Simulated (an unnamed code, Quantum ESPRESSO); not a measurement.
# Bands by layer and vacuum level of monolayer H-MoTe2

Wanted: the bands by layer, the work function or ionisation potential, and valence spectra of monolayer H-MoTe2.

From the literature, measured:
- Band energy, valence band maximum at K minus valence band top at Gamma: 0.615 eV (ARPES (He I, 21.2 eV); pristine exfoliated monolayer, measured at 30-40 K). “Direct Measurement of the Electronic Structure and band gap nature of atomic-layer-thick 2H-MoTe2”, 2020, arxiv:2001.05894.
- Spin–orbit splitting, valence band spin splitting at K: 212 meV (ARPES, Gaussian fit of EDC; pristine exfoliated monolayer, measured at 30-40 K). “Direct Measurement of the Electronic Structure and band gap nature of atomic-layer-thick 2H-MoTe2”, 2020, arxiv:2001.05894.

Main program and level: the unnamed code and Quantum ESPRESSO 7.5; DFT, PBE, plane-wave PAW, default files, scalar-relativistic, in the first sound run; inputs show where later runs differ.

## Step 1: Starting point

The structure is hexagonal, space group P6_3/mmc (No. 194). Conventional cell: a = 3.518 Å, b = 3.518 Å, c = 13.974 Å, α = 90.00°, β = 90.00°, γ = 120.00°. Nearest to Te lie 3 Mo at 2.72 Å. Nearest to Mo lie 6 Te at 2.72 Å. Farther neighbours and most contacts between anions are not listed.

## Step 2: The crystal that the slab is cut from

The crystal itself, as given and without relaxation, is the reference for what the surface changes.

Contents of input.yaml:

```yaml
crystal:
  lattice:
    - [3.5182, 0.0, 0.0]
    - [-1.7591, 3.0468505756, 0.0]
    - [0.0, 0.0, 13.9736]
  atoms:
    - { symbol: Te, position: [0.6666666667, 0.3333333333, 0.379] }
    - { symbol: Te, position: [0.3333333333, 0.6666666667, 0.879] }
    - { symbol: Te, position: [0.6666666667, 0.3333333333, 0.121] }
    - { symbol: Te, position: [0.3333333333, 0.6666666667, 0.621] }
    - { symbol: Mo, position: [0.6666666667, 0.3333333333, 0.75] }
    - { symbol: Mo, position: [0.3333333333, 0.6666666667, 0.25] }
kpoints:
  mp_grid: { grid: [12, 12, 2] }
scf:
  occupations: { method: fermi_dirac, width: 0.02 }
  n_extra_bands: 12
hamiltonian:
  xc: pbe
  pseudopotentials: { kind: paw }
output:
  forces: true
  stress: true
  efg: { contact_densities: true }
  dos:
    projected: true
    de: 0.05
    e_range: [-30, 12]
    nscf_kmesh: { grid: [12, 12, 4] }
```

The run is started by

```bash
$ dft run input.yaml --threads 8 --pin off --max-ram 14336MiB --backend cpu --events-out ev --progress --plain --runs-dir out
```

Numbers of over 12 decimals in the logs are rounded to 6 here.

The log of the run:

```text
scf.n_extra_bands = 12 over 46 filled bands (N_el = 92.0): the run solves 58 bands
Mo, Te: output.efg is read without spin–orbit coupling, which moves field gradients at and beside such atoms by some per cent and up to a factor of two; PAW files take it under magnetization.noncollinear and magnetization.spin_orbit
Engine: dft, aarch64-unknown-linux-gnu
Pseudopotentials: kind: paw
Pseudopotential: Te, paw, valence charge 16, recommended cutoff 420 eV (normal), Te.paw
Pseudopotential: Mo, paw, valence charge 14, recommended cutoff 420 eV (normal), Mo.paw
Functional definition: PBE
  parameter kappa = 0.804
  parameter beta = 0.066725
  exchange = pbe_x(kappa = kappa, mu = beta*pi^2/3)
  correlation = pbe_c(beta = beta)
Crystal: 6 atoms, lattice volume = 149.789 Å³
Basis set: ecut = 420 eV, 2909 PW (Γ), exchange–correlation on 48×48×192 points (8 copies of the dense FFT grid, shifted against one another)
Bands: 58, of which v1, the nominal top of the filled ones, is band 46 counted from 1 (45 counted from 0)
Symmetry: 24 space group operations
Space group: P63/mmc (ITA 194), of the structure as read, at distance tolerance 5.3e-5 Å
k-points: 38 of 288
Non-local potential: Te, projectors of the file, l = 0: 2, l = 1: 2, l = 2: 2, l = 3: 2
Non-local potential: Mo, projectors of the file, l = 0: 3, l = 1: 2, l = 2: 2, l = 3: 1
PAW form: soft (Blöchl's): semilocal exchange-correlation on the pseudo side does not see the compensation charge
PAW one-centre angular grid: Te, 590 points (default); XC on 64 Gauss nodes
PAW one-centre angular grid: Mo, 590 points (default); XC on 64 Gauss nodes
Initial density: superposition of atomic densities (neutral atoms: chi_scale 0, normalization atom), corrected by the library's trained network
Initial wavefunctions: pseudopotential atomic-orbital guess
Functional: x = pbe(κ = 0.804, μ = 0.219515), c = pbe(β = 0.066725)
SCF iter   1: F=—  HF=-37833.382039 eV  |F-HF|=—  |Δ(HF+E_count)|=         —  Δρ=4.19e-3  dr2=8.83e-3  ethr=1.77e-3  ⟨swp⟩=7.4  Hψ=8694  notcnv=0  defer=5
preconditioner: auto → Resta (q_TF=auto, 2.515 Å⁻¹)  ε∞=6.0  [insulator: Δε(μ)=0.767 eV  Ē_g=8.129 eV  σ=0.020 eV  W_gap=1.00  n_scr=52 (ndim 8)  ℏωp=18.2 eV  f_vac=0.021  D(μ)=0.00/eV (n_scr^D=0)  ε∞_Penn≈6.0]
SCF iter   2: F=—  HF=-37833.390251 eV  |F-HF|=—  |Δ(HF+E_count)|=   8.21e-3  Δρ=2.47e-3  dr2=3.15e-3  ethr=9.60e-6  ⟨swp⟩=2.0  Hψ=3506  notcnv=0  defer=180
SCF iter   3: F=—  HF=-37833.394200 eV  |F-HF|=—  |Δ(HF+E_count)|=   3.95e-3  Δρ=1.05e-3  dr2=2.62e-3  ethr=3.42e-6  ⟨swp⟩=2.0  Hψ=2848  notcnv=0  defer=180
SCF iter   4: F=—  HF=-37833.394490 eV  |F-HF|=—  |Δ(HF+E_count)|=   2.91e-4  Δρ=1.17e-4  dr2=1.76e-5  ethr=2.85e-6  ⟨swp⟩=2.0  Hψ=2536  notcnv=0  defer=180
SCF iter   5: F=—  HF=-37833.394568 eV  |F-HF|=—  |Δ(HF+E_count)|=   7.78e-5  Δρ=5.14e-5  dr2=4.32e-6  ethr=1.92e-8  ⟨swp⟩=3.0  Hψ=3914  notcnv=0  defer=180
SCF iter   6: F=—  HF=-37833.394578 eV  |F-HF|=—  |Δ(HF+E_count)|=   9.40e-6  Δρ=1.21e-5  dr2=2.94e-7  ethr=4.70e-9  ⟨swp⟩=2.0  Hψ=2702  notcnv=0  defer=180
SCF iter   7: F=-37833.394578 eV  HF=-37833.394578 eV  |F-HF|=1.17e-8  |Δ(HF+E_count)|=   3.49e-7  Δρ=4.15e-6  dr2=3.51e-8  ethr=1.09e-10  ⟨swp⟩=11.2  Hψ=9204  notcnv=0
SCF 1 converged in 7 iterations: F = -37833.394578 eV  dr2 = 3.51e-8
  greatest PAW one-centre occupation: 0.998 electrons in one spin orbital (limit 2), on the Mo atom at site 5 (counted from 0), in its partial waves of l = 0
NSCF: frozen V_eff on 57 k-points
SCF converged after 7 iterations
Free energy (F): -37833.394578 eV
Harris-Foulkes:  -37833.394578 eV  (|F-HF|=1.17e-8)
Internal energy: -37833.394578 eV  (E = F + TS)
E sigma→0 (E₀):  -37833.394578 eV
Fermi energy:    12.834899 eV
--- Per-component energies (eV) ---
  E_band       = -1144.060618
  E_kinetic    = 1609.781029
  E_local      = -7394.326259  (includes V_loc(G=0)·N_el)
  E_nonlocal   = -952.598869
  E_hartree    = 4140.466077
  E_xc         = -866.129645
  E_vxc        = -877.432906  (∫ρ·V_xc dr)
  E_paw        = -25053.964696  (= ΣΔE_a)
  E_vpaw       = -1810.418249  (= ΣTr[D̂ρ^β])
  E_aug_tail   = -0.000600  (compensation charges beyond the density's cutoff)
  E_ewald      = -9316.621616
  E_smearing   = -0.000000  (= −TS)
  E_closure    = 0.000000  (closes the sum)
  Σ components = -37833.394578   (vs F -37833.394578, Δ=0.00e0)
--- Forces (eV/Å), atoms counted from 1 ---
  atom   1  Te    -0.00000000    -0.00000000     0.17462106
  atom   2  Te    -0.00000000     0.00000000     0.17462106
  atom   3  Te    -0.00000000    -0.00000000    -0.17462106
  atom   4  Te     0.00000000     0.00000000    -0.17462106
  atom   5  Mo     0.00000000    -0.00000000     0.00000000
  atom   6  Mo     0.00000000     0.00000000     0.00000000
  max |Σ_I F_I| component: 5.55e-17 eV/Å
--- Stress (GPa, compression-positive) ---
        2.702742      -0.000000       0.000000
        0.000000       2.702742       0.000000
        0.000000       0.000000       3.381555
  P = ⅓ Tr σ = 2.9290 GPa (29.290 kbar)
--- PAW observables at the nuclei: V_zz in 10²¹ V/m², potentials from the cell's mean, atoms counted from 1 ---
  atom   1  Te V_zz =   -18.659819   η = 0.0000   by run symmetry: allowed
            electrostatic potential = -8651.840502 V   contact ρ = 1468739.223946 e/Å³
  atom   2  Te V_zz =   -18.659819   η = 0.0000   by run symmetry: allowed
            electrostatic potential = -8651.840502 V   contact ρ = 1468739.223946 e/Å³
  atom   3  Te V_zz =   -18.659819   η = 0.0000   by run symmetry: allowed
            electrostatic potential = -8651.840502 V   contact ρ = 1468739.223946 e/Å³
  atom   4  Te V_zz =   -18.659819   η = 0.0000   by run symmetry: allowed
            electrostatic potential = -8651.840502 V   contact ρ = 1468739.223946 e/Å³
  atom   5  Mo V_zz =    -6.761629   η = 0.0000   by run symmetry: allowed
            electrostatic potential = -6354.272597 V   contact ρ = 595242.868327 e/Å³
  atom   6  Mo V_zz =    -6.761629   η = 0.0000   by run symmetry: allowed
            electrostatic potential = -6354.272597 V   contact ρ = 595242.868327 e/Å³
--- Band table (eV; the first three rows and the last of 38) ---
  k-point 0: bands = [... 42 lower, 11.4638, 11.4638, 12.1535, 12.4780, 15.3792, 15.3792, 15.5121, 15.5121, ... 8 higher]
  k-point 1: bands = [... 42 lower, 11.4462, 11.4462, 12.3965, 12.3965, 15.4169, 15.4169, 15.4169, 15.4169, ... 8 higher]
  k-point 2: bands = [... 42 lower, 11.4408, 11.4543, 12.3437, 12.3773, 15.0207, 15.1271, 15.1648, 15.2922, ... 8 higher]
  k-point 37: bands = [... 42 lower, 10.4831, 10.4831, 12.2661, 12.2661, 13.4573, 13.4573, 14.1038, 14.1038, ... 8 higher]
```

Wall time 11 s (8 threads of Arm Neoverse N1, shared host); peak memory 0.89 GiB; 77 s of CPU time.

In the SCF lines HF is the Harris–Foulkes energy and dr2 the Hartree energy of the density residual, in eV; the loop may stop once dr2 is under the threshold and the program's other checks hold. Hψ counts applications of the Hamiltonian.

Numbers from this step:

```yaml
free_energy: -37833.3946 eV
fermi_energy: 12.83 eV
symmetry_operations: 24
pressure: 2.929 GPa
gap_on_the_k_mesh: 0.7600 eV
zero_of_energy: valence-band maximum
share_of_occupied_states_in_no_projected_shell: 0.0109 of the occupied states in the window
```

Maxima picked by a test of local sharpness, so broad peaks and shoulders can be missing; peaks within 0.45 eV of a curve's cut are left out. Valence peaks, by row:

```csv
photon energy (eV),binding energy (eV),height (% of the maximum within 13 eV),main shell,its share (%)
21.2,10.64,11.45,Mo 4d,89.69
21.2,4.738,50.32,Mo 4d,60.81
21.2,3.288,56.41,Mo 4d,68.9
21.2,2.538,72.99,Mo 4d,78.54
21.2,1.488,100,Mo 4d,79.48
21.2,0.5876,94.16,Mo 4d,85.64
100,10.79,78.83,Te 5s,88.55
100,4.738,69.05,Te 5p,67.4
100,3.338,71.81,Te 5p,58.11
100,2.588,75.11,Te 5p,49.96
100,1.488,100,Te 5p,48.36
100,0.5876,82.6,Mo 4d,58
900,10.79,47.93,Te 5s,79.08
900,4.738,58.61,Te 5p,53.5
900,3.288,63.42,Mo 4d,50.2
900,2.538,73.95,Mo 4d,63.49
900,1.488,100,Mo 4d,65.1
900,0.5876,88.98,Mo 4d,74.22
1487,10.79,60.61,Te 5s,84.84
1487,4.738,65.32,Te 5p,64.05
1487,3.338,68.38,Te 5p,54.85
1487,2.538,74.55,Mo 4d,51.8
1487,1.488,100,Mo 4d,53.54
1487,0.5876,84.87,Mo 4d,64
5950,10.79,100,Te 5s,94.97
5950,4.738,63.87,Te 5p,84.14
5950,3.338,63.52,Te 5p,75.85
5950,2.688,58.01,Te 5p,75.81
5950,1.488,74.38,Te 5p,75.09
5950,0.5876,53.83,Te 5p,68.36
```

Recipe: projected DOS times atomic cross section and asymmetry factor (unpolarised light, 45° from the beam), occupied states only, Fermi edge at 77 K, a Lorentzian width of 0.2 eV growing by 0.03 eV per eV of binding energy, and a resolution of 0.1 eV. Curves are cut 10 eV under the photon energy, above any shell that the free atom's threshold puts out of reach, or at the lower edge of the window: 11.2 eV at 21.2 eV, 14.5 eV at 100 eV, 14.5 eV at 900 eV, 14.5 eV at 1486.7 eV and 14.5 eV at 5950 eV. Matrix elements of the solid and inelastic losses aren't modelled, nor non-dipole terms, which matter above 3 keV.

Share of each shell in the spectrum's area (%), by photon energy:

```csv
shell,21.2 eV,100 eV,900 eV,1486.7 eV,5950 eV
Te 5s,0.2,27.5,17.6,22.1,40.1
Te 5p,24.0,39.3,31.1,38.4,48.5
Mo 4d,75.7,31.0,50.2,38.2,9.6
```

## Step 3: Relaxing the atoms

System of this step: Te2Mo. The cell holds 3 atoms: 2 Te and 1 Mo. Its edges and angles: a = 3.518 Å, b = 3.518 Å, c = 18.605 Å, α = 90.0°, β = 90.0°, γ = 120.0°. It derives from Te2Mo. How the cell was made: sheets cut from a layered crystal; 1 sheet. Regions: L1, 1 atom (1 Te); L2, 1 atom (1 Mo); L3, 1 atom (1 Te). Vacuum lies along c.

The cut or typed positions aren't at rest, and spectra shift with geometry, so the relaxation comes first. A dispersion term is on.

Contents of input.yaml:

```yaml
crystal:
  lattice:
    - [3.5182, 0.0, 0.0]
    - [-1.7591, 3.046850576, 0.0]
    - [0.0, 0.0, 18.6051888]
  atoms:
    - { symbol: Te, position: [0.666666667, 0.333333333, 0.596886649] }
    - { symbol: Mo, position: [0.333333333, 0.666666667, 0.5] }
    - { symbol: Te, position: [0.666666667, 0.333333333, 0.403113351] }
kpoints:
  mp_grid: { grid: [6, 6, 1] }
scf:
  occupations: { method: fermi_dirac, width: 0.02 }
  n_extra_bands: 8
hamiltonian:
  xc: pbe
  pseudopotentials: { kind: paw }
  dispersion: d3bj
output:
  forces: true
  write_potential: true
  volumetric_format: []
relax:
  f_tol: 0.03
  max_steps: 45
```

The log of the run:

```text
[...]
Crystal: 3 atoms, lattice volume = 199.437 Å³
Basis set: ecut = 420 eV, 3873 PW (Γ), exchange–correlation on 48×48×250 points (8 copies of the dense FFT grid, shifted against one another)
Bands: 31, of which v1, the nominal top of the filled ones, is band 23 counted from 1 (22 counted from 0)
Symmetry: 12 space group operations
[...]
k-points: 7 of 36 (time reversal used)
[...]
SCF iter   1: F=—  HF=-18917.907285 eV  |F-HF|=—  |Δ(HF+E_count)|=         —  Δρ=3.03e-3  dr2=6.69e-3  ethr=1.77e-3  ⟨swp⟩=9.9  Hψ=1118  notcnv=0
[...]
SCF iter   6: F=-18917.914319 eV  HF=-18917.914318 eV  |F-HF|=3.60e-7  |Δ(HF+E_count)|=   7.01e-6  Δρ=1.22e-5  dr2=5.12e-7  ethr=1.21e-8  ⟨swp⟩=9.9  Hψ=1592  notcnv=0
SCF 1 converged in 6 iterations: F = -18917.914319 eV  dr2 = 5.12e-7
[...]
relax step   1: F+E_penalty+E_count = -18917.91431886 eV  Δ(F+E_penalty+E_count) = +0.000e0 eV  max|allowed force component| = 1.279e-1 eV/Å  Δτ_max = 0.0000 Å  (6 SCF iters, dr2 threshold 2.25e-5 eV, accepted)
[...]
iter 1 solved again at ethr=2.20e-5 eV; its pass at ethr=3.10e-3 eV (dr2=1.01e-2 eV) is discarded
[...]
SCF iter   5: F=-18917.906729 eV  HF=-18917.906729 eV  |F-HF|=1.80e-7  |Δ(HF+E_count)|=   1.49e-6  Δρ=2.09e-5  dr2=9.92e-7  ethr=2.22e-9  ⟨swp⟩=9.9  Hψ=1550  notcnv=0
SCF 2 converged in 5 iterations: F = -18917.906729 eV  dr2 = 9.92e-7
relax step   2: F+E_penalty+E_count = -18917.90672910 eV  Δ(F+E_penalty+E_count) = +7.590e-3 eV  max|allowed force component| = 3.389e-1 eV/Å  Δτ_max = 0.0348 Å  (5 SCF iters, dr2 threshold 1.02e-6 eV, rejected (line search))
SCF iter   1: F=—  HF=-18917.916239 eV  |F-HF|=—  |Δ(HF+E_count)|=         —  Δρ=1.18e-3  dr2=4.79e-3  ethr=1.07e-4  ⟨swp⟩=4.9  Hψ=532  notcnv=0  defer=18
[...]
SCF iter   6: F=-18917.915490 eV  HF=-18917.915490 eV  |F-HF|=1.58e-8  |Δ(HF+E_count)|=   1.56e-7  Δρ=3.24e-6  dr2=4.53e-8  ethr=2.17e-10  ⟨swp⟩=10.4  Hψ=1403  notcnv=0
SCF 3 converged in 6 iterations: F = -18917.915490 eV  dr2 = 4.53e-8
relax step   3: F+E_penalty+E_count = -18917.91549038 eV  Δ(F+E_penalty+E_count) = -1.172e-3 eV  max|allowed force component| = 4.361e-3 eV/Å  Δτ_max = 0.0095 Å  (6 SCF iters, accepted)
NSCF: frozen V_eff on 7 k-points
the band table was solved once a step of the walk had ended and its energy, with any forces and stress, was formed, with the checks that follow a solve (1379 applications of the Hamiltonian). They found nothing against the state; the energy, forces and stress were not computed again (output.eigenvalues in the input reference)
WARN: The output density's exchange-correlation potential varies sharply where the density is thin. Do not read a vacuum level from v_tot or v_xc, or from such a field of the output density. On a cell that repeats whose density bears no net charge and no dipole along the vacuum's axis use v_es (v_loc + v_h of the components); under efield.dipole_correction with no amplitude use v_es + v_field, which holds any externa [...]
SCF converged after 6 iterations
Free energy (F): -18917.915490 eV
[...]
Internal energy: -18917.915490 eV  (E = F + TS)
E sigma→0 (E₀):  -18917.915490 eV
Fermi energy:    2.186604 eV
[...]
--- Forces (eV/Å), atoms counted from 1 ---
  atom   1  Te     0.00000000    -0.00000000    -0.00436140
  atom   2  Mo     0.00000000     0.00000000     0.00000000
  atom   3  Te     0.00000000    -0.00000000     0.00436140
  max |Σ_I F_I| component: 4.63e-18 eV/Å
--- Band table (eV; the first three rows and the last of 7) ---
  k-point 0: bands = [... 19 lower, -0.0060, 0.7690, 0.7690, 1.0702, 4.7632, 4.7632, 5.0392, 5.0392, ... 4 higher]
  k-point 1: bands = [... 19 lower, 0.3029, 0.3233, 0.7711, 1.0012, 3.5877, 3.8293, 4.3396, 5.0141, ... 4 higher]
  k-point 2: bands = [... 19 lower, -0.3750, 0.1039, 0.6167, 0.9910, 3.0800, 3.3964, 4.2748, 5.2621, ... 4 higher]
  k-point 6: bands = [... 19 lower, -1.3887, -1.3176, -0.1678, 1.6101, 2.7632, 3.4493, 4.1878, 5.7319, ... 4 higher]
--- Relaxed structure (3 steps of the walk, 2 accepted, 0 SCFs on fresh bases) ---
  F+E_penalty+E_count = -18917.91549038 eV   max|allowed force component| = 4.361e-3 eV/Å
  atoms:
    - { symbol: Te, position: [0.666667, 0.333333, 0.597399] }
    - { symbol: Mo, position: [0.333333, 0.666667, 0.5] }
    - { symbol: Te, position: [0.666667, 0.333333, 0.402601] }
```

Run time: 3 s. Hardware: 8 threads; peak memory 0.57 GiB.

Step by step:

```csv
step,energy less that of the first step (eV),largest force component (eV/Å)
1,0.0000,0.1279
2,0.0076,0.3389
3,-0.0012,0.0044
```

Relaxation step 2 was tried and not accepted.

The run keeps the 12 symmetry operations that it works with, so distortions that break them were not tested.

The relaxed structure:

```cif
data_structure
_symmetry_space_group_name_H-M 'P 1'
_symmetry_Int_Tables_number 1
_cell_length_a 3.5182
_cell_length_b 3.5182
_cell_length_c 18.6052
_cell_angle_alpha 90.000
_cell_angle_beta 90.000
_cell_angle_gamma 120.000
_cell_volume 199.44
loop_
_atom_site_label
_atom_site_type_symbol
_atom_site_fract_x
_atom_site_fract_y
_atom_site_fract_z
_atom_site_occupancy
Te1 Te 0.66667 0.33333 0.59740 1
Mo2 Mo 0.33333 0.66667 0.50000 1
Te3 Te 0.66667 0.33333 0.40260 1
```

A gap read on the k-mesh alone can miss the band edges.

This step gave:

```yaml
free_energy: -18917.9155 eV
fermi_energy: 2.187 eV
symmetry_operations: 12
gap_on_the_k_mesh: 1.153 eV
ionisation_potential_upper_face: 4.840 eV
upper_vacuum_level_less_the_lowest_empty_level_kohn_sham_affinity: 3.688 eV
ionisation_potential_lower_face: 4.840 eV
```

The relaxation ends 0.4 meV an atom lower, with a largest force component of 0.0044 eV/Å.

(Part 1 of 6 ends here.)

[Logs are printed without paths, hosts, clocks, repeated set-up lines and the standing remarks that a program may print on its own settings, such as how far it seeks lower states.]

[Hosts, paths, dates, database ids (printed as entryN), source tags and the programs' standing remarks are cut or masked in the printed files.]

[Maps of the electrostatic potential energy from the unnamed code leave out the sawtooth potential of an applied field or a dipole correction, so their vacuum need not be flat; work functions include it.]
